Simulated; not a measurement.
**Bands by layer and vacuum level of the (210) face of CsCl-type SnSb (slab Sn6Sb5)**

Aim: the bands that angle-resolved photoemission would see on the (210) face of CsCl-type SnSb (slab Sn6Sb5), and the vacuum level.

Program: an electronic-structure code. Level of theory: DFT, PBEsol, plane-wave PAW, default files, scalar-relativistic, in the first sound run; inputs show where later runs differ. Results are calculated unless marked as measured.

Most raw output is cut from this account.

## Step 1: Starting point

The structure is cubic, space group Pm-3m (No. 221). The conventional cell has a = 3.502 Å, b = 3.502 Å, c = 3.502 Å, α = 90.00°, β = 90.00°, γ = 90.00°. Nearest to Sb lie 8 Sn at 3.03 Å. Sn has 8 Sb at 3.03 Å nearest. Farther neighbours are not listed.

## Step 2: The crystal that the slab is cut from

The crystal itself, as given and without relaxation, is the reference for what the surface changes.

The input, input.yaml:

```yaml
crystal:
  lattice:
    - [3.502, 0.0, 0.0]
    - [0.0, 3.502, 0.0]
    - [0.0, 0.0, 3.502]
  atoms:
    - { symbol: Sb, position: [0.0, 0.0, 0.0] }
    - { symbol: Sn, position: [0.5, 0.5, 0.5] }
kpoints:
  mp_grid: { grid: [6, 6, 6] }
scf:
  occupations: { method: fermi_dirac, width: 0.05 }
  n_extra_bands: 4
hamiltonian:
  xc: pbesol
  pseudopotentials: { kind: paw }
output:
  forces: true
  stress: true
```

Command:

```sh
> dft run input.yaml --threads 4 --pin off --max-ram 14336MiB --backend cpu --events-out ev --progress --plain --runs-dir out
```

Run time: 0.49 s. Hardware: 4 threads of Arm Neoverse V1, shared host; peak memory 0.31 GiB; 1.3 s of CPU time.

This step gave:

```
free energy             : -12357.2793 eV
energy at zero smearing : -12357.2748 eV
smearing term TS        : 0.008943 eV
Fermi energy            : 15.23 eV
symmetry operations     : 48
pressure                : 18.41 GPa
```

At this lattice the functional leaves a pressure of 18.4 GPa, which widens the bands against the functional's own equilibrium.

The run ends at a pressure of 18.41 GPa.

## Step 3: Relaxation

System of this step: Sn6Sb5. The cell holds 11 atoms: 6 Sn and 5 Sb. Its edges and angles: a = 3.502 Å, b = 7.831 Å, c = 20.831 Å, α = 90.0°, β = 90.0°, γ = 90.0°. It derives from SnSb. How the cell was made: not stoichiometric; both faces alike. Regions: L1, 1 atom (1 Sn); L2, 1 atom (1 Sb); L3, 1 atom (1 Sn); mid, 5 atoms (3 Sb and 2 Sn); rest, 3 atoms (2 Sn and 1 Sb). Vacuum lies along c.

Levels and vacuum steps follow bond lengths, so the atoms are relaxed first. 3 atoms are held to stand for the bulk.

The input, input.yaml:

```yaml
crystal:
  lattice:
    - [3.502, 0.0, 0.0]
    - [0.0, 7.8307100572, 0.0]
    - [0.0, 0.0, 20.8307100572]
  atoms:
    - { symbol: Sn, position: [0.5, 0.016878058, 0.687960709] }
    - { symbol: Sb, position: [1.0, 0.716878058, 0.650368567] }
    - { symbol: Sn, position: [0.5, 0.416878058, 0.612776425] }
    - { symbol: Sb, position: [1.0, 0.116878058, 0.575184284] }
    - { symbol: Sn, position: [0.5, 0.816878058, 0.537592142] }
    - { symbol: Sb, position: [1.0, 0.516878058, 0.5] }
    - { symbol: Sn, position: [0.5, 0.216878058, 0.462407858] }
    - { symbol: Sb, position: [1.0, 0.916878058, 0.424815716] }
    - { symbol: Sn, position: [0.5, 0.616878058, 0.387223575] }
    - { symbol: Sb, position: [1.0, 0.316878058, 0.349631433] }
    - { symbol: Sn, position: [0.5, 0.016878058, 0.312039291] }
kpoints:
  mp_grid: { grid: [8, 4, 1] }
scf:
  occupations: { method: fermi_dirac, width: 0.05 }
  n_extra_bands: 10
hamiltonian:
  xc: pbesol
  pseudopotentials: { kind: paw }
output:
  forces: true
  write_potential: true
  volumetric_format: []
relax:
  f_tol: 0.03
  max_steps: 45
  constraints: [{ sites: [4, 5, 6] }]
```

It took 1.9 min on 4 threads; peak memory 1.7 GiB.

Relaxation path:

```csv
step,energy less that of the first step (eV),largest force component (eV/Å)
1,0.0000,0.9075
2,-0.8262,0.4047
3,-1.1121,0.2374
4,-1.2393,0.2314
5,-1.3218,0.1450
6,-1.3441,0.1216
7,-1.3531,0.0760
8,-1.3554,0.0470
9,-1.3564,0.0027
```

Forces are held to the 4 operations that the run works with; a distortion that breaks them can't arise in this run.

The atoms that moved most (Å):

```csv
atom,dx,dy,dz,length
Sn1,0.000,0.638,0.660,0.918
Sn11,0.000,-0.638,-0.660,0.918
Sb10,0.000,-0.582,-0.450,0.736
Sb2,0.000,0.582,0.450,0.736
Sn9,0.000,-0.397,-0.368,0.541
Sn3,0.000,0.397,0.368,0.541
Sb8,0.000,-0.103,-0.491,0.502
Sb4,0.000,0.103,0.491,0.502
```

Numbers from this step:

| Item | Value |
| --- | --- |
| free energy | -67736.4741 eV |
| energy at zero smearing | -67736.4524 eV |
| smearing term TS | 0.04357 eV |
| Fermi energy | 3.901 eV |
| symmetry operations | 4 |
| work function, upper face | 4.009 eV |
| work function, lower face | 4.009 eV |

Moves this large partly reflect the lattice, which isn't this functional's own: the parent crystal stands at 18.4 GPa.

## Step 4: Bands by layer

The main run: bands along the zone's path, each state's share in the top and middle regions, the DOS and the planar potential.

The input, input.yaml:

```yaml
crystal:
  lattice:
    - [3.502, 0.0, 0.0]
    - [0.0, 7.8307100572, 0.0]
    - [0.0, 0.0, 20.8307100572]
  atoms:
    - { symbol: Sn, position: [0.5, 0.0983711621, 0.7196295555] }
    - { symbol: Sb, position: [1.0, 0.7912642244, 0.671949304] }
    - { symbol: Sn, position: [0.5, 0.4676392791, 0.6304255495] }
    - { symbol: Sb, position: [1.0, 0.1300526824, 0.5987498423] }
    - { symbol: Sn, position: [0.5, 0.816878058, 0.537592142] }
    - { symbol: Sb, position: [1.0, 0.516878058, 0.5] }
    - { symbol: Sn, position: [0.5, 0.216878058, 0.462407858] }
    - { symbol: Sb, position: [1.0, 0.9037034336, 0.4012501577] }
    - { symbol: Sn, position: [0.5, 0.5661168369, 0.3695744505] }
    - { symbol: Sb, position: [1.0, 0.2424918916, 0.328050696] }
    - { symbol: Sn, position: [0.5, -0.0646150461, 0.2803704445] }
kpoints:
  mp_grid: { grid: [10, 6, 1] }
scf:
  occupations: { method: fermi_dirac, width: 0.05 }
  n_extra_bands: 19
hamiltonian:
  xc: pbesol
  pseudopotentials: { kind: paw }
output:
  forces: true
  write_potential: true
  volumetric_format: []
  dos:
    projected: true
    de: 0.05
    e_range: [-30, 12]
    method: { smearing: { sigma: 0.15, scheme: gaussian } }
  eigenstates:
    kpoints:
      - [0.5, 0.0, 0.0]
      - [0.45833333, 0.0, 0.0]
      - [0.41666667, 0.0, 0.0]
      - [0.375, 0.0, 0.0]
      - [0.33333333, 0.0, 0.0]
      - [0.29166667, 0.0, 0.0]
      # [... 28 more points ...]
      - [0.5, 0.16666667, 0.0]
      - [0.5, 0.08333333, 0.0]
    e_range: [-8.0, 4.0]
    unfold:
      supercell_matrix: [[1, 0, 0], [0, 1, 0], [0, 0, 1]]
      layers:
        axis: 3
        edges: [0.088346, 0.416539, 0.416639, 0.583359, 0.583459, 0.911653]
```

The job ended after 69 s (4 threads; peak memory 2.3 GiB; 4.5 min of CPU time).

Numbers from this step:

| Property | Result |
| --- | --- |
| free energy | -67736.4384 eV |
| energy at zero smearing | -67736.4112 eV |
| smearing term TS | 0.05437 eV |
| Fermi energy | 3.904 eV |
| zero of energy | Fermi level |
| share of occupied states in no projected shell | 0.0036 of the occupied states in the window |
| DOS at the Fermi level | 6.708 states/eV/cell |
| work function, upper face | 3.992 eV |
| work function, lower face | 3.992 eV |

A(k,E), total over k along the path and E. Zero: Fermi level.

Ten even steps from '_' (0.1 eV⁻¹) to '@' (7.7 eV⁻¹), each cell a mean:
```
##%%@@++++==--::..++++++==--::====++**::==++++++++::..::::..====::----####
%%%%++++--::==::++==++::====**======----::==**==--**====--++========****%%
++========++----++**==**====--**##==--==--..--##**==****##--::::::++==**++
****==--==++**%%==--==::======--::::::--++----==++**----==++..==++--==++**
++**++****====--==--==++==--==**++++==++++##==++++++**==..--@@**==++++**++
::::--++..----====--==--======----**%%==::..--==--==----++##********##--::
--++##**##**==--::==--========++++--..======..__::::==++++::__..--++====--
====--....::--====----::..--::::::--====--::==..__::==**++====--++--::--==
==::__::::--++##**##++========::________==::..++==------::==++++----++++==
::::::..--++**++**====++++..__....________==**==**==--++**==--++++++--::::
::::--++==******------::::--::....==--======--======--::--++**----::::::::
__..----##++==..==--::::::--::----::----====++==========++++++++..________
::..--**++++--==........::::----::::......__..==__::--++--++##++%%**==--::
--====--==::++==--::....__::--::..______________++--==++**++--======++----
**++##++----____..::::----..__::..::....::--======##++--..__..::--====****
%%%%==--..__________________::::--::--::::....::....::..::::::::::--**##%%
__________________________________::::::::::..________..::::::::::::..____
..______________....::::::::::::::................__..::::::::::::::::....
--==--..____::..__________________............::++**--::..........::::----
----========::..______________..::--====++++++==::::==::............::----
......==**--::----::::::..::::..::--::::..______::::::======--::::::::....
::::::--::====::..::::::::::::----........::::..______::==--::====--::::::
```
Columns: k along the path (Å⁻¹) from 0 to 2.60 (not evenly spaced); rows upwards: E (eV) from -7.7 to 3.28.

A(k,E), top over k along the path and E. Zero: Fermi level.

Ten even steps from '_' (0.04 eV⁻¹) to '@' (2.44 eV⁻¹), each cell a mean:
```
**%%@@++**====--::**++++==--::====++**--++++**++##--::::::..====------****
@@%%****----==--**==++::++++##==++++----::++**++==##======**++++++++##**@@
**++++==++++--==****++##==++==##%%++==++--..--####==######--::::::++==%%**
####**==++****%%++====::==++++==--::----++==--==****======++..==++--++++##
******####++++--++==++++====++**++++++++**%%++++++****++::--@@##++++**##**
::::--++..----========--++++++====**%%++::..========----++%%****######--::
--++##**%%**==----==--++==========--..==++++::__::::==++++::__::--++==----
====--::..----++==--==::..--::::----====--::==..__::++**++======++--::--==
==::__::::--**####%%**++++====::________----..++==--------++**++----++====
----::..==++**++**++======..__..::________==**==**====++##++==****++------
::::==**==**####==------::==::....==--==============----::++**--::::::::::
__..--==##**==..------::::----==----========++==++++++==**++++**..________
--..==******--==......::::::----::::......__..--..----++==++****@@##==----
==**==--==::++==::::..____..::::::______________==--++++**++--====++**====
**++##++::--____..::::----..__....::::::::--====++**==--..__::::--====****
####--::..__________________::::--::----::....::....::..::::::::::--**####
__________________________________::::::::..__________::::::....::::..____
..______________....::::::::::....................__..::::::::::::::::....
--==--::____....__________________............::==**--::::........::::----
::--====++++::..______________..::----====++++==----==::..........::::::::
....::++**----==--::::::::::::::----::::::..__..::::::==++++==--::::::::..
::--::::::==--....::::----::::--::....::::::::..______..--::--==++==--::::
```
Columns: k along the path (Å⁻¹) from 0 to 2.60 (not evenly spaced); rows upwards: E (eV) from -7.7 to 3.28.

A(k,E), middle over k along the path and E. Zero: Fermi level.

Ten even steps from '0' (0.04 eV⁻¹) to '9' (3.22 eV⁻¹), each cell a mean:
```
6794422114432212345123433111112311276
7733113233412242232312422433232222457
4323342244243312421220254344522214244
4321334532214432111132224422231342234
3445423132342236432335334342127433353
1124121332422221257210222422465554521
3454654213223345431423101144310124433
4421012332221231122321210134432243124
4201224545322321000041032232133322444
1121244443444001100004434324532333211
1124333422211110133333323321244321111
0122542142222212222233522222444400000
1024344511111232111100140123256453211
1232325322110131000000005234543433311
5554340011233102000011223764101124355
7743100000000011322111121111311223677
0000000000000000022222100001132233200
0000000011111111110011111012122222210
3320002100000000001111125521001111123
3343121000000000123445532231000001233
0013731111111110132210001114111112210
0003244211000013300011100002621332100
```
Columns: k along the path (Å⁻¹) from 0 to 2.60 (not evenly spaced); rows upwards: E (eV) from -7.7 to 3.28.

Peaks of A(k,E) at the labelled points: for each region the eleven nearest the zero at most, each over 6 % of that point's highest, and the highest may be left out; weight and spread sum the levels within three half widths or 0.3 eV, so near peaks share levels. Peaks of the spectral function, the first 40 of 132 rows:

| point | weight on | E (eV) | A (1/eV) | weight near the peak | rms spread of levels (eV) |
| --- | --- | --- | --- | --- | --- |
| X | total | -1.84 | 4.336 | 1 | 0 |
| X | total | -1.48 | 4.383 | 1 | 0 |
| X | total | -0.8 | 7.378 | 3 | 0.113 |
| X | total | -0.58 | 5.319 | 3 | 0.113 |
| X | total | -0.16 | 7.022 | 2 | 0.036 |
| X | total | 0.6 | 4.473 | 1 | 0 |
| X | total | 1.14 | 8.882 | 3 | 0.103 |
| X | total | 1.36 | 6.301 | 4 | 0.156 |
| X | total | 1.5 | 6.184 | 3 | 0.143 |
| X | total | 1.7 | 5.764 | 3 | 0.166 |
| X | total | 1.9 | 5.463 | 2 | 0.103 |
| X | top | -1.84 | 1.596 | 0.369 | 0 |
| X | top | -1.48 | 1.645 | 0.379 | 0 |
| X | top | -0.78 | 2.234 | 0.919 | 0.112 |
| X | top | -0.58 | 1.711 | 0.919 | 0.112 |
| X | top | -0.16 | 2.184 | 0.617 | 0.036 |
| X | top | 0.6 | 1.539 | 0.343 | 0 |
| X | top | 1.14 | 3.372 | 1.106 | 0.101 |
| X | top | 1.36 | 2.163 | 1.426 | 0.154 |
| X | top | 1.5 | 2.088 | 1.085 | 0.147 |
| X | top | 1.7 | 2.331 | 1.142 | 0.16 |
| X | top | 1.9 | 2.1 | 0.822 | 0.103 |
| X | middle | -1.84 | 1.144 | 0.261 | 0 |
| X | middle | -1.48 | 1.091 | 0.241 | 0 |
| X | middle | -0.82 | 2.958 | 1.162 | 0.113 |
| X | middle | -0.58 | 1.894 | 1.162 | 0.113 |
| X | middle | -0.14 | 2.67 | 0.764 | 0.036 |
| X | middle | 0.6 | 1.392 | 0.313 | 0 |
| X | middle | 1.14 | 2.133 | 0.787 | 0.108 |
| X | middle | 1.36 | 1.972 | 1.146 | 0.157 |
| X | middle | 1.5 | 2.006 | 0.828 | 0.123 |
| X | middle | 1.7 | 1.099 | 0.715 | 0.177 |
| X | middle | 1.9 | 1.26 | 0.356 | 0.101 |
| Γ | total | -1.62 | 9.227 | 3 | 0.051 |
| Γ | total | -0.94 | 5.456 | 2 | 0.064 |
| Γ | total | -0.84 | 5.449 | 2 | 0.064 |
| Γ | total | -0.16 | 4.728 | 2 | 0.116 |
| Γ | total | 0.06 | 4.933 | 2 | 0.116 |
| Γ | total | 0.38 | 5.019 | 2 | 0.104 |
| Γ | total | 0.58 | 4.917 | 2 | 0.104 |

The DOS has structure finer than the step of the table below, so its rows give means over 1 eV, whole bins alone (the curve runs from -30.0 to 3.92 eV). Peaks (eV: height): total -29.1: 162, -21.6: 198; Sb 5p -2.9: 3.77, -1.8: 3.43, -0.7: 3.52, 2.3: 3.12; Sn 5p 1.1: 4.31, 1.8: 4.33, 3.0: 4.30, 3.7: 4.71; Sn 5s -7.4: 2.60, -6.9: 3.68, -5.6: 2.18, -3.0: 1.02; Sb 5s -10.7: 1.43, -10.0: 2.32, -8.8: 1.39, -8.2: 1.77.

DOS against E, zero at the Fermi level; means over each step; values in states/eV/cell:

| E (eV) | total | Sb 5p | Sn 5p | Sn 5s | Sb 5s | Sn 4d | Sb 4d |
| --- | --- | --- | --- | --- | --- | --- | --- |
| -29 | 50.0 | 0.00718 | 0.0248 | 0.00584 | 0.00131 | 0.00341 | 49.9 |
| -28 | 3.2e-4 | 0 | 0 | 0 | 0 | 0 | 3.2e-4 |
| -27 | 0 | 0 | 0 | 0 | 0 | 0 | 0 |
| -26 | 0 | 0 | 0 | 0 | 0 | 0 | 0 |
| -25 | 0 | 0 | 0 | 0 | 0 | 0 | 0 |
| -24 | 0 | 0 | 0 | 0 | 0 | 0 | 0 |
| -23 | 0 | 0 | 0 | 0 | 0 | 0 | 0 |
| -22 | 37.9 | 0.0328 | 0.0117 | 0.00229 | 0.0109 | 37.8 | 0.00237 |
| -21 | 22.1 | 0.0160 | 0.00647 | 0.00129 | 0.00451 | 22.1 | 0.00127 |
| -20 | 0 | 0 | 0 | 0 | 0 | 0 | 0 |
| -19 | 0 | 0 | 0 | 0 | 0 | 0 | 0 |
| -18 | 0 | 0 | 0 | 0 | 0 | 0 | 0 |
| -17 | 0 | 0 | 0 | 0 | 0 | 0 | 0 |
| -16 | 0 | 0 | 0 | 0 | 0 | 0 | 0 |
| -15 | 0 | 0 | 0 | 0 | 0 | 0 | 0 |
| -14 | 0 | 0 | 0 | 0 | 0 | 0 | 0 |
| -13 | 0.0743 | 0.00256 | 0.00670 | 0.0257 | 0.0392 | 0 | 0 |
| -12 | 1.71 | 0.136 | 0.312 | 0.406 | 0.854 | 0.00100 | 2.2e-4 |
| -11 | 2.30 | 0.246 | 0.515 | 0.341 | 1.19 | 0.00336 | 5.4e-4 |
| -10 | 3.02 | 0.297 | 0.579 | 0.327 | 1.80 | 0.00621 | 0.00111 |
| -9 | 2.65 | 0.416 | 0.331 | 0.552 | 1.34 | 0.00545 | 8.6e-4 |
| -8 | 3.72 | 0.760 | 0.329 | 1.47 | 1.13 | 0.00554 | 0.00174 |
| -7 | 4.81 | 0.850 | 0.435 | 2.77 | 0.727 | 0.00528 | 0.00334 |
| -6 | 3.30 | 0.360 | 0.265 | 2.04 | 0.621 | 0.00234 | 0.00194 |
| -5 | 1.39 | 0.506 | 0.445 | 0.340 | 0.0904 | 0.00126 | 5.6e-4 |
| -4 | 4.90 | 2.42 | 1.86 | 0.401 | 0.166 | 0.00728 | 0.00277 |
| -3 | 6.20 | 2.85 | 2.24 | 0.720 | 0.301 | 0.00884 | 0.00351 |
| -2 | 6.42 | 3.02 | 2.21 | 0.744 | 0.311 | 0.00845 | 0.00321 |
| -1 | 5.90 | 2.63 | 2.36 | 0.467 | 0.274 | 0.00697 | 0.00367 |
| 0 | 5.88 | 2.12 | 2.99 | 0.284 | 0.265 | 0.00526 | 0.00406 |
| 1 | 7.50 | 2.83 | 3.72 | 0.300 | 0.251 | 0.00630 | 0.00386 |
| 2 | 8.03 | 2.88 | 4.13 | 0.264 | 0.215 | 0.00531 | 0.00330 |
| 3 | 7.37 | 2.30 | 3.90 | 0.189 | 0.149 | 0.00365 | 0.00207 |

[end of part 1 of 3]

[Logs are printed without paths, hosts, clocks, repeated set-up lines and the standing remarks that a program may print on its own settings, such as how far it seeks lower states.]

[Hosts, paths, dates, database ids (printed as entryN), source tags and the programs' standing remarks are cut or masked in the printed files.]

[Maps of the electrostatic potential energy from the program leave out the sawtooth potential of an applied field or a dipole correction, so their vacuum need not be flat; work functions include it.]
